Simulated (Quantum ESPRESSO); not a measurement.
# TiC: electronic free energy of the static lattice less the lowest against volume, fitted and tested on a withheld row

The database entry behind the starting cell differs from later determinations by our own check (0.1 to 0.3 % short, probably kX units), so it need not match the best structure at ambient conditions.

System: TiC, 1 Ti and 1 C in the cell, space group Fm-3m. From the study “TiC (Fm-3m): how pressure shifts the optical phonon”.

Method: DFT LDA, scalar-relativistic, plane waves, PseudoDojo norm-conserving pseudopotentials (Quantum ESPRESSO 7.5). Settings shared by all rows: cutoff 92 Ry, 16×16×16 k-mesh, Marzari-Vanderbilt occupations, smearing width 0.02 Ry, SCF threshold 1.00e-12 Ry.

Each row is one run; the cell is scaled evenly and the fractional positions agree within 0.0002.

The table, with one value held back (times on 4 MPI ranks of Arm Neoverse V2, shared host):

| volume (Å³/atom) | electronic free energy of the static lattice less the lowest (meV/atom) | time |
| --- | --- | --- |
| 9.1024 | 34.13 | 24 s |
| 9.2961 | 14.67 | 23 s |
| 9.4898 | ? | 25 s |
| 9.6834 | 0.00 | 26 s |
| 9.8771 | 3.27 | 23 s |
| 10.071 | 12.73 | 22 s |
| 10.264 | 27.78 | 26 s |

What electronic free energy of the static lattice less the lowest should the row at volume = 9.4898 Å³/atom hold? Fit a suitable law to the other rows.

**Law.** Energy against volume follows the Birch–Murnaghan form, which is a polynomial in the Eulerian strain: third order, a cubic in t = (V/9.6834)^(−2/3) − 1. In symbols, E = c0 + c1 t + c2 t² + c3 t³, with electronic free energy of the static lattice less the lowest in meV/atom.

**Fit.** Least squares on 6 rows gives c0 = -0.0053198, c1 = 2.9188, c2 = 19209 and c3 = -765.398.

| volume (Å³/atom) | t | computed | fit | computed − fit |
| --- | --- | --- | --- | --- |
| 9.1024 | 0.042113 | 34.13 | 34.127 | 0.003 |
| 9.2961 | 0.027586 | 14.67 | 14.677 | -0.007 |
| 9.6834 | 0 | 0.00 | -0.005 | 0.005 |
| 9.8771 | -0.013117 | 3.27 | 3.263 | 0.007 |
| 10.071 | -0.025825 | 12.73 | 12.744 | -0.014 |
| 10.264 | -0.038076 | 27.78 | 27.774 | 0.006 |

The slope vanishes at t = -7.60e-5, so the minimum lies at V = 9.6834 × (1 + t)^(−3/2) = 9.685 Å³/atom. There B = V d²E/dV² = (4/9)(1 + t)² (d²E/dt²) / V = 282 GPa.

**Prediction.** At volume = 9.4898 Å³/atom, t = 0.013555, so the law predicts 3.562 meV/atom. The computed value is 3.56 meV/atom, within one unit of its last digit of the prediction. The row lies between fitted rows, so this is an interpolation. The miss is of the size of the rounding of the printed values.

[Hosts, paths, dates, database ids (printed as entryN), source tags and the programs' standing remarks are cut or masked in the printed files.]
